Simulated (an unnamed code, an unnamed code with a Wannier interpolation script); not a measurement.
Rows from a G0W0 calculation on CaMg2Bi2 (P-3m1) (unnamed code; G0W0 on LDA, plane waves, PAW; 6×6×2 mesh, 559 empty bands, screening to 140 eV), in eV. Spin-orbit coupling is left out.

```csv
row,Σx,Σc,Vxc,Z
A,-13.42,2.71,-10.41,0.65
B,-7.32,-3.49,-10.97,0.74
C,-8.51,-3.43,-12.16,0.75
D,-13.94,0.53,-13.09,0.74
E,-13.89,0.49,-13.07,0.74
F,-13.55,0.86,-12.41,0.72
```

Q: Which rows are filled states and which are empty ones, and how can one tell?

Filled: A, D, E and F. Empty: B and C. The sign of Σc tells: for a filled state bare exchange, which holds its interaction with itself, lies below Vxc (Σx − Vxc is -0.8 eV or lower here) and screening gives part back as a positive Σc. For an empty state Σx lies above Vxc (+3.6 eV or more) and the Coulomb hole leaves Σc negative.

Measured cost: 14 min on 4 threads of Arm Neoverse V2, shared host (unnamed code, G0W0, LDA, CaMg2Bi2, 5 atoms, k-mesh 6×6×2, cutoff 420 eV, 559 empty bands, screening cutoff 140 eV, contour deformation).

[Paths, hosts, dates, memory and timing lines, banners, echoed tables and standing remarks are left out of the program output.]

[Logs are printed without paths, hosts, clocks, repeated set-up lines and the standing remarks that a program may print on its own settings, such as how far it seeks lower states.]

[Runs of the session that timed out or met a known fault of the program may be left out.]

[Hosts, paths, dates, database ids (printed as entryN), source tags and the programs' standing remarks are cut or masked in the printed files.]
